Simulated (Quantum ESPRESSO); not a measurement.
# The (100) face of CsCl-type BaZn (slab Ba2Zn3): surface electronic structure, part 5 of 10

How far below the vacuum do the levels of the (100) face of CsCl-type BaZn (slab Ba2Zn3) lie, and where along the normal do they sit? Spin–orbit coupling is left out of the bands unless a step names it.

Quantum ESPRESSO 7.5; DFT, LDA, plane waves, ultrasoft GBRV pseudopotentials, scalar-relativistic.

So far. Step 4 (Projected DOS and spectra): At the Fermi level the DOS is 1.75 states/eV a cell, and on the broadened curves Ba 5d holds 45 % of the total there. Step 5 (Relaxation): Moves this large partly reflect the lattice, which isn't this functional's own: the parent crystal stands at -2.5 GPa.

### 6. Self-consistent run

The self-consistent run comes first.

scf.in reads:

```
&control
  calculation = 'scf'
  prefix = 'pes'
  outdir = './tmp'
  pseudo_dir = './pp'
  tprnfor = .true.
/
&system
  ibrav = 0
  nat = 5
  ntyp = 2
  ecutwfc = 40.0
  ecutrho = 200.0
  occupations = 'smearing'
  nbnd = 51
  smearing = 'fd'
  degauss = 0.00367
/
&electrons
  conv_thr = 3e-08
  mixing_beta = 0.3
  electron_maxstep = 120
  mixing_mode = 'local-TF'
/
ATOMIC_SPECIES
Zn 65.3800 zn_lda_v1.uspp.F.UPF
Ba 137.3270 ba_lda_v1.uspp.F.UPF
CELL_PARAMETERS angstrom
 4.078513210 0.000000000 0.000000000
 0.000000000 4.078513210 0.000000000
 0.000000000 0.000000000 21.157026250
ATOMIC_POSITIONS crystal
Zn 0.500000000 0.500000000 0.666378080
Ba 1.000000000 1.000000000 0.590909530
Zn 0.500000000 0.500000000 0.500000000
Ba 1.000000000 1.000000000 0.409090470
Zn 0.500000000 0.500000000 0.333621920
K_POINTS automatic
10 10 1 0 0 0
```

On the command line:

```sh
OMP_NUM_THREADS=1 mpirun -n 4 pw.x -nk 4 -in scf.in > scf.out
```

The program printed:

```text
[banner, memory and clock lines left out]
Program PWSCF v.7.5 starts

          URL

     Message from routine setup:
     using ibrav=0 with symmetry is DISCOURAGED, use correct ibrav instead

     G-vector sticks info

     bravais-lattice index     =            0
     lattice parameter (alat)  =       7.7073  a.u.
     unit-cell volume          =    2374.9527 (a.u.)^3
     number of atoms/cell      =            5
     number of atomic types    =            2
     number of electrons       =        80.00
     number of Kohn-Sham states=           51
     kinetic-energy cutoff     =      40.0000  Ry
     charge density cutoff     =     200.0000  Ry
     scf convergence threshold =      3.0E-08
     mixing beta               =       0.3000
     number of iterations used =            8  local-TF  mixing
     Exchange-correlation= SLA  PZ   NOGX NOGC
                           (   1   1   0   0   0   0   0)

     celldm(1)=   7.707273  celldm(2)=   0.000000  celldm(3)=   0.000000
     celldm(4)=   0.000000  celldm(5)=   0.000000  celldm(6)=   0.000000

     crystal axes: (cart. coord. in units of alat)
               a(1) = (   1.000000   0.000000   0.000000 )
               a(2) = (   0.000000   1.000000   0.000000 )
               a(3) = (   0.000000   0.000000   5.187436 )

     reciprocal axes: (cart. coord. in units 2 pi/alat)
               b(1) = (  1.000000  0.000000  0.000000 )
               b(2) = (  0.000000  1.000000  0.000000 )
               b(3) = (  0.000000  0.000000  0.192773 )

     PseudoPot. # 1 for Zn read from file:
     ./pp/zn_lda_v1.uspp.F.UPF
     Pseudo is Ultrasoft, Zval = 20.0
     Generated by new atomic code, or converted to UPF format
     Using radial grid of  943 points,  6 beta functions with:
                l(1) =   0
                l(2) =   0
                l(3) =   1
                l(4) =   1
                l(5) =   2
                l(6) =   2
     Q(r) pseudized with  8 coefficients,  rinner =    1.100   1.100   1.100
                                                       1.100   1.100

     PseudoPot. # 2 for Ba read from file:
     ./pp/ba_lda_v1.uspp.F.UPF
     Pseudo is Ultrasoft + core correction, Zval = 10.0
     Generated by new atomic code, or converted to UPF format
     Using radial grid of  907 points,  7 beta functions with:
                l(1) =   0
                l(2) =   0
                l(3) =   1
                l(4) =   1
                l(5) =   2
                l(6) =   2
                l(7) =   3
     Q(r) pseudized with  6 coefficients,  rinner =    1.700   1.700   1.700
                                                       1.700   1.700   1.700
                                                       1.700

     atomic species   valence    mass     pseudopotential
     Zn               20.00    65.38000     Zn( 1.00)
     Ba               10.00   137.32700     Ba( 1.00)

     16 Sym. Ops., with inversion, found

   Cartesian axes

     site n.     atom                  positions (alat units)
         1        Zn     tau(   1) = (   0.5000000   0.5000000   3.4567936  )
         2        Ba     tau(   2) = (   1.0000000   1.0000000   3.0653054  )
         3        Zn     tau(   3) = (   0.5000000   0.5000000   2.5937180  )
         4        Ba     tau(   4) = (   1.0000000   1.0000000   2.1221306  )
         5        Zn     tau(   5) = (   0.5000000   0.5000000   1.7306424  )

     number of k points=    21  Fermi-Dirac smearing, width (Ry)=  0.0037
                       cart. coord. in units 2pi/alat
        k(    1) = (   0.0000000   0.0000000   0.0000000), wk =   0.0200000
        k(    2) = (   0.0000000   0.1000000   0.0000000), wk =   0.0800000
        k(    3) = (   0.0000000   0.2000000   0.0000000), wk =   0.0800000
        k(    4) = (   0.0000000   0.3000000   0.0000000), wk =   0.0800000
        k(    5) = (   0.0000000   0.4000000   0.0000000), wk =   0.0800000
        k(    6) = (   0.0000000  -0.5000000   0.0000000), wk =   0.0400000
        k(    7) = (   0.1000000   0.1000000   0.0000000), wk =   0.0800000
        k(    8) = (   0.1000000   0.2000000   0.0000000), wk =   0.1600000
        k(    9) = (   0.1000000   0.3000000   0.0000000), wk =   0.1600000
        k(   10) = (   0.1000000   0.4000000   0.0000000), wk =   0.1600000
        k(   11) = (   0.1000000  -0.5000000   0.0000000), wk =   0.0800000
        k(   12) = (   0.2000000   0.2000000   0.0000000), wk =   0.0800000
        k(   13) = (   0.2000000   0.3000000   0.0000000), wk =   0.1600000
        k(   14) = (   0.2000000   0.4000000   0.0000000), wk =   0.1600000
        k(   15) = (   0.2000000  -0.5000000   0.0000000), wk =   0.0800000
        k(   16) = (   0.3000000   0.3000000   0.0000000), wk =   0.0800000
        k(   17) = (   0.3000000   0.4000000   0.0000000), wk =   0.1600000
        k(   18) = (   0.3000000  -0.5000000   0.0000000), wk =   0.0800000
        k(   19) = (   0.4000000   0.4000000   0.0000000), wk =   0.0800000
        k(   20) = (   0.4000000  -0.5000000   0.0000000), wk =   0.0800000
        k(   21) = (  -0.5000000  -0.5000000   0.0000000), wk =   0.0200000

     Dense  grid:   113575 G-vectors     FFT dimensions: (  36,  36, 180)

     Smooth grid:    81133 G-vectors     FFT dimensions: (  32,  32, 162)

     Initial potential from superposition of free atoms

     starting charge      79.9743, renormalised to      80.0000

     negative rho (up, down):  1.974E-01 0.000E+00
     Starting wfcs are   65 randomized atomic wfcs

     per-process dynamical memory:   125.8 Mb

     Self-consistent Calculation

     iteration #  1     ecut=    40.00 Ry     beta= 0.30
     Davidson diagonalization with overlap
     ethr =  1.00E-02,  avg # of iterations =  3.1

     Threshold (ethr) on eigenvalues was too large:
     Diagonalizing with lowered threshold

     Davidson diagonalization with overlap
     ethr =  7.31E-04,  avg # of iterations =  2.0

     negative rho (up, down):  1.914E-01 0.000E+00

     total energy              =   -1524.34449292 Ry
     estimated scf accuracy    <       0.60441960 Ry

     iteration #  2     ecut=    40.00 Ry     beta= 0.30
     Davidson diagonalization with overlap
     ethr =  7.56E-04,  avg # of iterations =  1.0

     negative rho (up, down):  1.766E-01 0.000E+00

     total energy              =   -1524.26274852 Ry
     estimated scf accuracy    <       0.36003319 Ry

     iteration #  3     ecut=    40.00 Ry     beta= 0.30
     Davidson diagonalization with overlap
     ethr =  4.50E-04,  avg # of iterations =  2.2

     negative rho (up, down):  1.788E-01 0.000E+00

[...]
iteration # 15     ecut=    40.00 Ry     beta= 0.30
     Davidson diagonalization with overlap
     ethr =  1.14E-10,  avg # of iterations =  3.0

     negative rho (up, down):  1.792E-01 0.000E+00

     total energy              =   -1524.29721642 Ry
     estimated scf accuracy    <       0.00000012 Ry

     iteration # 16     ecut=    40.00 Ry     beta= 0.30
     Davidson diagonalization with overlap
     ethr =  1.14E-10,  avg # of iterations =  2.0

     negative rho (up, down):  1.792E-01 0.000E+00

     total energy              =   -1524.29721641 Ry
     estimated scf accuracy    <       0.00000004 Ry

     iteration # 17     ecut=    40.00 Ry     beta= 0.30
     Davidson diagonalization with overlap
     ethr =  4.51E-11,  avg # of iterations =  2.0

     negative rho (up, down):  1.792E-01 0.000E+00

     End of self-consistent calculation

          k = 0.0000 0.0000 0.0000 ( 10089 PWs)   bands (ev):

  -124.0244-124.0244-123.8030 -78.6526 -78.6526 -78.6526 -78.6526 -78.6357
   -78.6357 -78.4260 -78.4260 -78.4040 -26.8313 -26.7884 -12.3830 -11.8797
   -11.7727 -11.7727 -11.7219 -11.7219  -5.8833  -5.8822  -5.8289  -5.8263
    -5.8261  -5.8056  -5.7858  -5.7858  -5.7856  -5.7856  -5.6404  -5.5836
    -5.5620  -5.5558  -5.5558  -3.9828  -3.1242  -1.7248   0.5414   1.5022
     1.9198   2.2753   3.2282   3.2282   4.2655   4.3587   4.3587   4.5164
     5.0945   5.0945   5.3781

          k = 0.0000 0.1000 0.0000 ( 10147 PWs)   bands (ev):

  -124.0244-124.0244-123.8030 -78.6526 -78.6526 -78.6526 -78.6526 -78.6357
   -78.6357 -78.4261 -78.4260 -78.4040 -26.8269 -26.7841 -12.3712 -11.8737
   -11.8456 -11.7864 -11.7667 -11.7156  -5.8771  -5.8762  -5.8277  -5.8277
    -5.8274  -5.8054  -5.7901  -5.7898  -5.7866  -5.7866  -5.6347  -5.5847
    -5.5605  -5.5599  -5.5571  -3.8439  -3.0150  -1.7508   0.6428   1.5753
     1.9362   2.3279   3.0302   3.3095   3.8584   4.2874   4.3255   4.6345
     4.7839   4.8077   5.5022

          k = 0.0000 0.2000 0.0000 ( 10151 PWs)   bands (ev):

  -124.0244-124.0244-123.8030 -78.6526 -78.6526 -78.6526 -78.6526 -78.6357
   -78.6357 -78.4261 -78.4260 -78.4040 -26.8153 -26.7730 -12.3398 -12.0281
   -11.9611 -11.8452 -11.7509 -11.6988  -5.8640  -5.8625  -5.8307  -5.8295
    -5.8224  -5.8064  -5.7999  -5.7967  -5.7902  -5.7898  -5.6222  -5.5874
    -5.5685  -5.5606  -5.5548  -3.4627  -2.7270  -1.8268   0.9067   1.7037
     1.8000   2.2647   2.7550   3.5082   3.5169   3.9831   4.0425   4.1621
     4.8578   4.9257   5.7237

          k = 0.0000 0.3000 0.0000 ( 10134 PWs)   bands (ev):

  -124.0244-124.0244-123.8030 -78.6527 -78.6527 -78.6526 -78.6526 -78.6357
   -78.6357 -78.4261 -78.4260 -78.4040 -26.8010 -26.7591 -12.3007 -12.2389
[...]
4.8164   5.2949   5.7568

          k = 0.0000 0.4000 0.0000 ( 10176 PWs)   bands (ev):

  -124.0244-124.0244-123.8030 -78.6527 -78.6527 -78.6526 -78.6526 -78.6357
[...]
4.5124   5.9485   6.1503

          k = 0.0000-0.5000 0.0000 ( 10152 PWs)   bands (ev):

  -124.0244-124.0244-123.8030 -78.6527 -78.6527 -78.6526 -78.6526 -78.6357
[...]
4.8461   5.9014   6.0653

          k = 0.1000 0.1000 0.0000 ( 10129 PWs)   bands (ev):

  -124.0244-124.0244-123.8030 -78.6526 -78.6526 -78.6526 -78.6526 -78.6357
[...]
4.7499   5.1717   5.5285

          k = 0.1000 0.2000 0.0000 ( 10133 PWs)   bands (ev):

  -124.0244-124.0244-123.8030 -78.6526 -78.6526 -78.6526 -78.6526 -78.6357
[...]
4.6011   5.1605   5.5698

          k = 0.1000 0.3000 0.0000 ( 10151 PWs)   bands (ev):

  -124.0244-124.0244-123.8030 -78.6527 -78.6527 -78.6526 -78.6526 -78.6357
[...]
4.7180   5.4905   5.5305

          k = 0.1000 0.4000 0.0000 ( 10168 PWs)   bands (ev):

  -124.0244-124.0244-123.8030 -78.6527 -78.6527 -78.6526 -78.6526 -78.6357
[...]
4.5569   5.5912   5.5947

          k = 0.1000-0.5000 0.0000 ( 10172 PWs)   bands (ev):

  -124.0244-124.0244-123.8030 -78.6527 -78.6527 -78.6526 -78.6526 -78.6357
[...]
5.0009   5.0445   5.7234

          k = 0.2000 0.2000 0.0000 ( 10107 PWs)   bands (ev):

  -124.0244-124.0244-123.8030 -78.6527 -78.6527 -78.6526 -78.6526 -78.6357
[...]
4.8295   5.4236   5.5017

          k = 0.2000 0.3000 0.0000 ( 10141 PWs)   bands (ev):

  -124.0244-124.0244-123.8030 -78.6527 -78.6527 -78.6526 -78.6526 -78.6357
[...]
4.5044   5.2384   5.5727

          k = 0.2000 0.4000 0.0000 ( 10163 PWs)   bands (ev):

  -124.0244-124.0244-123.8030 -78.6527 -78.6527 -78.6526 -78.6526 -78.6357
[...]
4.5585   5.2690   5.5906

          k = 0.2000-0.5000 0.0000 ( 10152 PWs)   bands (ev):

  -124.0244-124.0244-123.8030 -78.6527 -78.6527 -78.6526 -78.6526 -78.6357
[...]
4.6804   5.2817   5.4078

          k = 0.3000 0.3000 0.0000 ( 10141 PWs)   bands (ev):

  -124.0244-124.0244-123.8030 -78.6527 -78.6527 -78.6527 -78.6527 -78.6357
[...]
4.6613   4.9942   5.8821

          k = 0.3000 0.4000 0.0000 ( 10160 PWs)   bands (ev):

  -124.0244-124.0244-123.8030 -78.6527 -78.6527 -78.6527 -78.6527 -78.6357
[...]
4.6975   5.3487   5.9272

          k = 0.3000-0.5000 0.0000 ( 10156 PWs)   bands (ev):

  -124.0244-124.0244-123.8030 -78.6527 -78.6527 -78.6527 -78.6527 -78.6357
[...]
5.0862   5.1894   5.8221

          k = 0.4000 0.4000 0.0000 ( 10107 PWs)   bands (ev):

  -124.0244-124.0244-123.8030 -78.6527 -78.6527 -78.6527 -78.6527 -78.6357
[...]
5.4412   5.6442   6.6339

          k = 0.4000-0.5000 0.0000 ( 10134 PWs)   bands (ev):

  -124.0244-124.0244-123.8030 -78.6527 -78.6527 -78.6527 -78.6527 -78.6357
[...]
-5.7952  -5.7949  -5.7931  -5.7795  -5.7727  -5.7715  -5.5984  -5.5708
    -5.5696  -5.5338  -5.5244  -2.6439  -1.9923  -0.8044   0.5605   1.0443
     1.3377   1.6267   1.9980   2.4384   2.6010   3.4402   4.3340   5.1316
     5.6439   5.7340   6.4589

          k =-0.5000-0.5000 0.0000 ( 10140 PWs)   bands (ev):

  -124.0244-124.0244-123.8030 -78.6527 -78.6527 -78.6527 -78.6527 -78.6357
   -78.6357 -78.4261 -78.4261 -78.4040 -26.7410 -26.7005 -12.3144 -12.3144
   -12.2434 -12.2434 -12.1725 -11.7236  -5.8410  -5.8317  -5.8004  -5.7939
    -5.7939  -5.7927  -5.7927  -5.7765  -5.7681  -5.7680  -5.5975  -5.5695
    -5.5695  -5.5306  -5.5205  -2.7170  -2.0345  -0.3507   0.4438   0.4438
     1.6430   1.6430   2.0779   2.4814   2.4814   3.1312   4.1913   5.2062
     6.1809   6.1809   6.4395

     the Fermi energy is     1.4338 ev

!    total energy              =   -1524.29721641 Ry
     estimated scf accuracy    <          1.1E-09 Ry
     smearing contrib. (-TS)   =      -0.00281029 Ry
     internal energy E=F+TS    =   -1524.29440612 Ry

     The total energy is F=E-TS. E is the sum of the following terms:
     one-electron contribution =   -4255.63565122 Ry
     hartree contribution      =    2125.20716077 Ry
     xc contribution           =    -179.64404707 Ry
     ewald contribution        =     785.77813140 Ry

     convergence has been achieved in  17 iterations

     negative rho (up, down):  1.792E-01 0.000E+00

     Forces acting on atoms (cartesian axes, Ry/au):

     atom    1 type  1   force =     0.00000000    0.00000000   -0.00132980
     atom    2 type  2   force =     0.00000000    0.00000000    0.00228827
     atom    3 type  1   force =     0.00000000    0.00000000    0.00000000
     atom    4 type  2   force =     0.00000000    0.00000000   -0.00228827
     atom    5 type  1   force =     0.00000000    0.00000000    0.00132980

     Total force =     0.003743     Total SCF correction =     0.000535
     SCF correction compared to forces is large: reduce conv_thr to get better values

     XML data file, charge density, pseudopotentials, collected wavefunctions

                                        0.00s GPU  (     520 calls)
```

Run time: 79 s. Hardware: 4 MPI ranks of Intel Xeon 6975P-C (Granite Rapids), shared host; 5.3 min of CPU time.

Numbers from this step:

```yaml
free_energy: -20739.1202 eV
fermi_energy: 1.434 eV
```

### 7. Planar potential and vacuum level

pp.x writes the bare plus Hartree potential and average.x takes its planar mean, whose flat part in the vacuum is the vacuum level.

pp.in reads:

```
&inputpp
  prefix = 'pes'
  outdir = './tmp'
  filplot = 'v.dat'
  plot_num = 11
/
```

average.in reads:

```
1
v.dat
1.0
400
3
3.779
```

On the command line:

```sh
OMP_NUM_THREADS=1 pp.x -in pp.in > pp.out
OMP_NUM_THREADS=1 average.x < average.in > average.out
```

The program printed:

```text
[banner, memory and clock lines left out]
Program POST-PROC v.7.5 starts

          URL

     ./tmp/pes.save/

     IMPORTANT: XC functional enforced from input :
     Exchange-correlation= PZ
                           (   1   1   0   0   0   0   0)
     Any further DFT definition will be discarded
     Please, verify this is what you really want

     G-vector sticks info

     negative rho (up, down):  1.792E-01 0.000E+00

     Calling punch_plot, plot_num =  11
     Writing data to file  v.dat
     Message from routine chdens:
     namelist plot not found or invalid, exiting
```

Run time: 3.6 s. Hardware: 1 MPI rank.

Numbers from this step:

- work function, upper face: 4.075 eV
- work function, lower face: 4.075 eV

From the Fermi level. The planar mean, electrostatic potential by z:

```tsv
z (Å)	planar mean, electrostatic potential (eV)
0.0	4.08
0.5	4.08
1.0	4.07
1.5	4.07
2.0	4.07
2.5	4.07
3.0	4.07
3.5	4.07
4.0	4.06
4.5	4.04
5.0	3.95
5.5	3.65
6.0	2.69
6.5	-0.620
7.0	-4.45
7.5	-4.37
8.0	-4.57
8.5	-5.89
9.0	-5.19
9.5	-2.36
10.0	-1.93
10.5	-4.13
11.0	-2.81
11.5	-1.61
12.0	-4.47
12.5	-5.90
13.0	-5.17
13.5	-4.05
14.0	-4.80
14.5	-2.17
15.0	2.07
15.5	3.46
16.0	3.89
16.5	4.02
17.0	4.06
17.5	4.07
18.0	4.07
18.5	4.07
19.0	4.07
19.5	4.07
20.0	4.08
20.5	4.07
21.0	4.07
```

[end of part 5 of 10]

[Logs are printed without paths, hosts, clocks, repeated set-up lines and the standing remarks that a program may print on its own settings, such as how far it seeks lower states.]

[Hosts, paths, dates, database ids (printed as entryN), source tags and the programs' standing remarks are cut or masked in the printed files.]

[Maps of the electrostatic potential energy from the unnamed code leave out the sawtooth potential of an applied field or a dipole correction, so their vacuum need not be flat; work functions include it.]
